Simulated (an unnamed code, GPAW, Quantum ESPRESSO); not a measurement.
# Angle-resolved view of the (001) face of LiPb (6-atom slab), part 3 of 8

Wanted: the bands by layer, the work function or ionisation potential, and valence spectra of the (001) face of LiPb (6-atom slab).

unnamed code, Quantum ESPRESSO 7.5 and GPAW 26.7.0; DFT, PBEsol, plane-wave PAW, default files, scalar-relativistic (the session's first sound run).

So far, work function, upper face (eV): step 2 (relaxation) 3.96.

**3. Bands by layer (continued)**

The planar mean, electrostatic potential oscillates, so the rows of the table below give means over windows of 1 Å about each position, cut where the curve ends. Its maxima inside the range that stand out by 2 % of the span (Å: eV): 8.6: -0.774, 10.9: -0.733, 12.2: -0.725, 14.4: -1.62, 15.5: -1.05, 23.5: 4.04. Its minima: 8.0: -2.21, 9.8: -9.22, 11.5: -2.02, 13.3: -9.21, 14.9: -2.14, 16.6: -9.03.

From the Fermi level. Table of planar mean, electrostatic potential by z; means over each step:

z (Å), planar mean, electrostatic potential (eV) and a bar from the least value:
```
        0       3.06 ############################
        1       2.66 ###########################
        2       2.54 ##########################
        3       2.54 ##########################
        4       2.54 ##########################
        5       2.51 ##########################
        6       2.33 ##########################
        7       1.24 #######################
        8      -1.56 ################
        9      -4.27 ##########
       10      -8.18 
       11      -1.72 ################
       12      -1.62 ################
       13      -7.89 #
       14      -5.08 ########
       15      -1.73 ################
       16      -5.85 ######
       17      -6.44 ####
       18       2.47 ##########################
       19       3.92 ##############################
       20       4.03 ##############################
       21       4.04 ##############################
       22       4.04 ##############################
       23       4.04 ##############################
       24       3.72 #############################
```

Recipe: projected DOS times atomic cross section and asymmetry factor (linear light, 0° from the polarisation), occupied states only, Fermi edge at 20 K, a Lorentzian width of 0.2 eV growing by 0.08 eV per eV of binding energy, and a resolution of 0.15 eV. Each atom is damped by exp[−depth/(λ cos θ)], θ = 75° from the normal, λ from the universal curve. Curves are cut 10 eV under the photon energy, above any shell that the free atom's threshold puts out of reach, or at the lower edge of the window: 11.2 eV at 21.2 eV, 18.8 eV at 60 eV, 18.8 eV at 250 eV, 18.8 eV at 1486.7 eV and 18.8 eV at 8047.8 eV. A star in tables and legends marks shells that hold the states left over by the projection (0.7 % of the filled ones), a stand-in for orbitals that the files don't project on. Matrix elements of the solid and inelastic losses aren't modelled, nor non-dipole terms, which matter above 3 keV.

How the area divides among the shells (%):

| shell | 21.2 eV | 60 eV | 250 eV | 1486.7 eV | 8047.8 eV |
| --- | --- | --- | --- | --- | --- |
| Pb 6s | 12.7 | 0.1 | 29.3 | 2.8 | 8.1 |
| Pb 6p | 84.0 | 0.7 | 8.6 | 2.2 | 5.7 |
| Pb 5d | 0.0 | 99.2 | 61.0 | 95.0 | 86.1 |
| Li 2s | 3.3 | 0.0 | 1.1 | 0.0 | 0.0 |

Cross sections used, in Mb an electron:

| shell | 21.2 eV | 60 eV | 250 eV | 1486.7 eV | 8047.8 eV |
| --- | --- | --- | --- | --- | --- |
| Pb 6s | 0.31 | 0.020 | 0.0059 | 4.9e-4 | 2.6e-5 |
| Pb 6p | 0.99 | 0.053 | 0.0028 | 2.8e-4 | 1.3e-5 |
| Pb 5d | - | 2.6 | 0.012 | 0.0037 | 6.5e-5 |
| Li 2s | 0.47 | 0.060 | 0.0020 | 1.1e-5 | 4.6e-8 |

Regions along c: top from 14.1 to 20.6 Å, middle from 10.7 to 14.1 Å, bottom from 4.0 to 10.6 Å.

States with weight above 0.08 nearest the zero at M of the zone, within the window kept, -8.0 to 3.1 eV (levels that the program groups as degenerate share a row):

| E (eV) | weight, total | weight, top | weight, middle | weight, bottom |
| --- | --- | --- | --- | --- |
| -6.55 | 1.00 | 0.32 | 0.10 | 0.58 |
| -5.77 | 1.00 | 0.47 | 0.37 | 0.15 |
| -2.55 | 2.00 | 0.54 | 1.07 | 0.40 |
| -1.73 | 2.00 | 0.63 | 0.27 | 1.10 |
| -0.59 | 2.00 | 1.15 | 0.63 | 0.22 |
| 0.14 | 1.00 | 0.39 | 0.40 | 0.21 |
| 2.19 | 1.00 | 0.41 | 0.19 | 0.40 |
| 2.31 | 1.00 | 0.04 | 0.36 | 0.60 |
| 2.45 | 1.00 | 0.12 | 0.63 | 0.25 |
| 2.90 | 2.00 | 0.23 | 0.59 | 1.18 |

States with weight above 0.08 nearest the zero at Γ of the zone, within the window kept, -8.0 to 3.1 eV (levels that the program groups as degenerate share a row):

| E (eV) | weight, total | weight, top | weight, middle | weight, bottom |
| --- | --- | --- | --- | --- |
| -3.27 | 1.00 | 0.30 | 0.39 | 0.31 |
| -1.66 | 1.00 | 0.41 | 0.14 | 0.44 |
| 0.15 | 1.00 | 0.28 | 0.15 | 0.56 |
| 1.50 | 1.00 | 0.33 | 0.22 | 0.40 |
| 2.46 | 2.00 | 0.57 | 1.06 | 0.36 |
| 2.79 | 1.00 | 0.03 | 0.03 | 0.23 |

States with weight above 0.08 nearest the zero at X of the zone, within the window kept, -8.0 to 3.1 eV (levels that the program groups as degenerate share a row):

| E (eV) | weight, total | weight, top | weight, middle | weight, bottom |
| --- | --- | --- | --- | --- |
| -7.31 | 1.00 | 0.50 | 0.35 | 0.14 |
| -3.78 | 1.00 | 0.18 | 0.55 | 0.28 |
| -3.24 | 1.00 | 0.22 | 0.23 | 0.56 |
| -2.45 | 1.00 | 0.75 | 0.22 | 0.04 |
| -2.00 | 1.00 | 0.32 | 0.40 | 0.28 |
| -0.09 | 1.00 | 0.41 | 0.16 | 0.42 |
| 1.99 | 1.00 | 0.02 | 0.10 | 0.88 |
| 2.38 | 1.00 | 0.38 | 0.23 | 0.39 |

The largest force component on a free atom is 0.126 eV/Å, so the geometry isn't quite at rest for these settings. The work function differs by 0.08 eV from that of the relaxation's coarser mesh, a measure of the mesh error. At the Fermi level the DOS is 2.62 states/eV a cell, and on the broadened curves Pb 6p holds 81 % of the total there.

**4. With spin–orbit coupling**

This step: DFT, PBEsol, plane-wave PAW, default files, with spin-orbit coupling (unnamed code).

Spin–orbit coupling splits and shifts levels of heavy atoms, so the bands are solved again with spinors.

input.yaml

```yaml
crystal:
  lattice:
    - [3.5418427564, 0.0, 0.0]
    - [0.0, 3.5418427564, 0.0]
    - [0.0, 0.0, 24.854606891]
  atoms:
    - { symbol: Pb, position: [1.0, 1.0, 0.6673375479] }
    - { symbol: Li, position: [0.5, 0.5, 0.5988236306] }
    - { symbol: Pb, position: [1.0, 1.0, 0.5343135865] }
    - { symbol: Li, position: [0.5, 0.5, 0.4638176674] }
    - { symbol: Pb, position: [1.0, 1.0, 0.393123151] }
    - { symbol: Li, position: [0.5, 0.5, 0.321871918] }
kpoints:
  mp_grid: { grid: [10, 10, 1] }
  band_path:
    path: [[0.5, 0.5, 0.0], [0.0, 0.0, 0.0], [0.5, 0.0, 0.0], [0.5, 0.5, 0.0]]
    npoints: 20
scf:
  occupations: { method: fermi_dirac, width: 0.05 }
  n_extra_bands: 20
hamiltonian:
  xc: pbesol
  pseudopotentials: { kind: paw_fr }
output:
  forces: true
  write_potential: true
  volumetric_format: []
  fatbands: true
efield:
  axis: 3
  dipole_correction: true
magnetization:
  noncollinear: true
  spin_orbit: true
```

Launch:

```sh
> dft run input.yaml --threads 4 --pin off --max-ram 12288MiB --backend cpu --events-out ev --progress --plain --runs-dir out
```

Numbers of over 12 decimals in the logs are rounded to 6 here.

The program printed:

```text
[...]
non-collinear run that drives no moment, with spin-orbit: no starting moment large enough to seed its density (crystal.atoms[].spin), no starting occupations that ask for one, no magnetisation constraint and no magnetic field, so the semilocal B_xc is pinned to zero
Crystal: 6 atoms, lattice volume = 311.792 Å³
Basis set: ecut = 420 eV, 6095 PW (Γ), exchange–correlation on 48×48×360 points (8 copies of the dense FFT grid, shifted against one another)
Bands: 71, of which v1, the nominal top of the filled ones, is band 51 counted from 1 (50 counted from 0)
Symmetry: 8 space group operations + 8 with time reversal
[...]
k-points: 21 of 100
Projection manifold: j_resolved (fully-relativistic pseudo-atomic orbitals)
[...]
SCF iter   1: F=—  HF=-35988.922489 eV  |F-HF|=—  |Δ(HF+E_count)|=         —  Δρ=1.03e-2  dr2=4.94e0  dr2_m=0.00e0 (ungated)  ethr=3.10e-3  |M|=0.00e0 ∫|m|=0.00e0 μB  |m|>n=0.0e0 m-floor=0.0e0 τ_xc=0.0e0  β_m=1.00  p=0.000 e·Å  D=3.03e-7 V/Å  ΔV_dip=-0.00 eV  dr2_dipole=9.66e-2  V_vac-E_F(+/−)=6.07/6.07 eV  ⟨swp⟩=10.0  Hψ=8716  notcnv=0  defer=102
[...]
spin=Noncollinear: LDOS preconditioning applied to the charge; magnetization (m_x, m_y, m_z) channels mix plain (no charge-response kernel on spin).
SCF iter   2: F=—  HF=-35988.127055 eV  |F-HF|=—  |Δ(HF+E_count)|=   7.95e-1  Δρ=7.58e-3  dr2=2.93e-1  dr2_m=0.00e0 (ungated)  ethr=3.10e-3  |M|=0.00e0 ∫|m|=0.00e0 μB  |m|>n=0.0e0 m-floor=0.0e0 τ_xc=0.0e0  β_m=0.93  p=-0.159 e·Å  D=-9.23e-2 V/Å  ΔV_dip=2.29 eV  dr2_dipole=1.20e-1  V_vac-E_F(+/−)=4.50/2.20 eV  ⟨swp⟩=4.1  Hψ=3077  notcnv=0  defer=240
[...]
SCF iter  10: F=-35988.094446 eV  HF=-35988.094446 eV  |F-HF|=9.55e-9  |Δ(HF+E_count)|=   7.14e-8  Δρ=1.37e-6  dr2=2.74e-8  dr2_m=0.00e0 (ungated)  ethr=1.96e-10  |M|=0.00e0 ∫|m|=0.00e0 μB  |m|>n=0.0e0 m-floor=0.0e0 τ_xc=0.0e0  p=-0.105 e·Å  D=-6.09e-2 V/Å  ΔV_dip=1.51 eV  dr2_dipole=3.82e-9  V_vac-E_F(+/−)=4.06/2.54 eV  ⟨swp⟩=25.5  Hψ=15189  notcnv=0
SCF 1 converged in 10 iterations: F = -35988.094446 eV  dr2 = 2.74e-8
[...]
SCF converged after 10 iterations
Magnetization: |M| = 0.0000 μB,  M = (+0.0000, +0.0000, +0.0000) μB
Absolute magnetization: 0.0000 μB (∫|m|)
  site 0: m = (+0.0000, +0.0000, +0.0000) μB, |m| = 0.0000 μB  (R = 1.25 Å)
  site 1: m = (+0.0000, +0.0000, +0.0000) μB, |m| = 0.0000 μB  (R = 1.23 Å)
  site 2: m = (+0.0000, +0.0000, +0.0000) μB, |m| = 0.0000 μB  (R = 1.23 Å)
  site 3: m = (+0.0000, +0.0000, +0.0000) μB, |m| = 0.0000 μB  (R = 1.26 Å)
  site 4: m = (+0.0000, +0.0000, +0.0000) μB, |m| = 0.0000 μB  (R = 1.26 Å)
  site 5: m = (+0.0000, +0.0000, +0.0000) μB, |m| = 0.0000 μB  (R = 1.27 Å)
Free energy (F): -35988.094446 eV
[...]
Internal energy: -35988.065812 eV  (E = F + TS)
E sigma→0 (E₀):  -35988.080129 eV
Entropy (-TS):   -0.028634 eV (-4.772 meV/atom)
Fermi energy:    1.587107 eV
Dipole field:    D = -0.060920 V/Å  (p = -0.104969 e·Å, saw-weighted, corrected)
Work function:   Φ+ = 4.0568 eV   Φ− = 2.5427 eV
[...]
--- Forces (eV/Å), atoms counted from 1 ---
  atom   1  Pb    -0.00000000     0.00000000     0.06397587
  atom   2  Li     0.00000000     0.00000000     0.02797091
  atom   3  Pb    -0.00000000     0.00000000    -0.00674558
  atom   4  Li     0.00000000     0.00000000     0.00324332
  atom   5  Pb     0.00000000     0.00000000    -0.38679300
  atom   6  Li    -0.00000000     0.00000000     0.29838787
  max |Σ_I F_I| component: 3.94e-5 eV/Å
--- Band table (eV; the first three rows and the last of 21) ---
  k-point 0: bands = [... 47 lower, 1.6161, 2.5787, 2.5787, 3.7314, 3.7314, 4.2007, 4.2007, 4.4120, ... 16 higher]
  k-point 1: bands = [... 47 lower, 1.6991, 2.3537, 2.3699, 3.3673, 3.3795, 3.5052, 3.5210, 4.2417, ... 16 higher]
  k-point 2: bands = [... 47 lower, 1.0062, 1.6254, 1.6495, 2.1923, 2.2665, 2.6078, 2.7390, 3.4142, ... 16 higher]
  k-point 20: bands = [... 47 lower, -0.6392, 0.0627, 0.0627, 0.2415, 0.2415, 1.4646, 1.4646, 2.0091, ... 16 higher]
```

It took 3.5 min on 4 threads of Arm Neoverse V1, shared host; peak memory 2.2 GiB.

Numbers from this step:

```yaml
free_energy: -35988.0944 eV
energy_at_zero_smearing: -35988.0801 eV
smearing_term_ts: 0.02863 eV
fermi_energy: 1.587 eV
work_function_upper_face: 4.056 eV
```

Electronic bands along the path, in eV, zero at the Fermi level; # counts the bands kept:

| point | #7 | #8 | #9 | #10 | #11 | #12 | #13 | #14 |
| --- | --- | --- | --- | --- | --- | --- | --- | --- |
| M | -1.52 | -1.52 | -1.35 | -1.35 | -0.12 | -0.12 | 0.42 | 0.42 |
| halfway | -0.35 | -0.34 | -0.20 | -0.12 | 0.31 | 0.35 | 0.49 | 0.65 |
| Γ | 0.99 | 0.99 | 2.14 | 2.14 | 2.61 | 2.61 | 2.83 | 2.83 |
| halfway | -0.67 | -0.60 | 0.16 | 0.19 | 0.82 | 0.85 | 2.03 | 2.04 |
| X | -1.89 | -1.89 | -0.12 | -0.12 | 1.96 | 1.96 | 2.25 | 2.25 |
| halfway | -1.11 | -1.10 | 0.07 | 0.10 | 0.26 | 0.69 | 0.94 | 1.54 |
| M | -1.52 | -1.52 | -1.35 | -1.35 | -0.12 | -0.12 | 0.42 | 0.42 |

Of the projections kept (layer 1, layer 2, layer 3, middle, remaining atoms, not projected), the largest for each band there; the rest of the weight can lie on other orbitals:

| point | #7 | #8 | #9 | #10 | #11 | #12 | #13 | #14 |
| --- | --- | --- | --- | --- | --- | --- | --- | --- |
| M | layer 1 0.63 | layer 1 0.63 | remaining atoms 0.63 | remaining atoms 0.63 | layer 1 0.57 | layer 1 0.57 | layer 3 0.42 | layer 3 0.42 |
| Γ | remaining atoms 0.37 | remaining atoms 0.37 | layer 3 0.40 | layer 3 0.40 | remaining atoms 0.44 | remaining atoms 0.44 | not projected 0.73 | not projected 0.73 |
| X | remaining atoms 0.40 | remaining atoms 0.40 | remaining atoms 0.41 | remaining atoms 0.41 | remaining atoms 0.83 | remaining atoms 0.83 | layer 1 0.38 | layer 1 0.38 |
| M | layer 1 0.63 | layer 1 0.63 | remaining atoms 0.63 | remaining atoms 0.63 | layer 1 0.57 | layer 1 0.57 | layer 3 0.42 | layer 3 0.42 |

The two runs compared:

| quantity | this run | base run | difference |
| --- | --- | --- | --- |
| work function, upper face (eV) | 4.056 | 4.0383 | 0.0177 |

Of the bands kept, 8 cross the Fermi level on this path (spinor bands, one electron each).

(Part 3 of 8 ends here.)

[Logs are printed without paths, hosts, clocks, repeated set-up lines and the standing remarks that a program may print on its own settings, such as how far it seeks lower states.]

[Hosts, paths, dates, database ids (printed as entryN), source tags and the programs' standing remarks are cut or masked in the printed files.]

[Maps of the electrostatic potential energy from the unnamed code leave out the sawtooth potential of an applied field or a dipole correction, so their vacuum need not be flat; work functions include it.]
